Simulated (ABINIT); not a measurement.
BN (Qingsongite), treated twice.

The structure is cubic, space group F-43m (No. 216). The conventional cell has a = 3.615 Å, b = 3.615 Å, c = 3.615 Å, α = 90.00°, β = 90.00°, γ = 90.00°. B has 4 N at 1.57 Å nearest. Nearest to N lie 4 B at 1.57 Å. Farther neighbours and most contacts between anions are not listed.

```xyz
2
Lattice="0.0000 1.8075 1.8075 1.8075 0.0000 1.8075 1.8075 1.8075 0.0000" Properties=species:S:1:pos:R:3 pbc="T T T"
B     0.0000    0.0000    0.0000
N     0.9037    0.9038    0.9037
```

The cell and positions come from the Crystallography Open Database and are kept as given unless a step says otherwise.

The first (ABINIT, G0W0 on LDA, norm-conserving files, 6×6×6 mesh, 34 bands, screening to 130.6 eV, Godby-Needs plasmon pole) moved the gap on the mesh from 4.42 eV to 6.04 eV.

What gap does the second give (ABINIT, evGW on LDA, norm-conserving files, 6×6×6 mesh, 34 bands, screening to 130.6 eV, Godby-Needs plasmon pole, carried to self-consistency)?

6.63 eV, that is +0.59 eV from the first. Updating W too weakens the screening and widens the gap further.

The 6×6×6 mesh is coarse for this cell, which bears on the long-range parts of exchange and screening.

In the updated screening the q = 0 part is built from Kohn-Sham bands under a rigid shift, the other q from the quasiparticle levels.

Wall times in the study that this comes from, which may hold more runs than are used here (ABINIT, LDA, BN, 2 atoms, cutoff 36 Ha), all on 4 MPI ranks of Arm Neoverse N1, shared host:

| run | k-mesh | bands | screening cutoff | frequencies | runs | wall time |
| --- | --- | --- | --- | --- | --- | --- |
| SCF | 10×10×10 | – | – | – | 1 | 7.2 s |
| states at fixed density | 6×6×6 | 42 | – | – | 1 | 8.5 s |
| screening | 6×6×6 | 34 | 4.8 Ha | plasmon pole | 1 | 11 s |
| G0W0 self-energy | 6×6×6 | 34 | 4.8 Ha | plasmon pole | 1 | 3.4 s |
| screening, one cycle | 6×6×6 | 34 | 4.8 Ha | plasmon pole | 6 | 2.8 to 11 s each |
| evGW self-energy, one cycle | 6×6×6 | 34 | 4.8 Ha | plasmon pole | 3 | 38 s each |

Each time is that of one step. Some steps read the files of earlier runs, which need not all be listed here.

[Paths, hosts, dates, memory and timing lines, banners, echoed tables and standing remarks are left out of the program output.]

[Logs are printed without paths, hosts, clocks, repeated set-up lines and the standing remarks that a program may print on its own settings, such as how far it seeks lower states.]

[Runs of the session that timed out or met a known fault of the program may be left out.]

[Hosts, paths, dates, database ids (printed as entryN), source tags and the programs' standing remarks are cut or masked in the printed files.]

[G0W0 gaps are taken among the corrected bands and points alone; a level outside them can change the order at an edge.]

[Where the unnamed code stands beside ABINIT at settings called matched, ABINIT's density can come from a denser mesh and the files from another edition; pairs whose starting gaps differed by over 0.03 eV were left out, so agreement reads better than it is.]
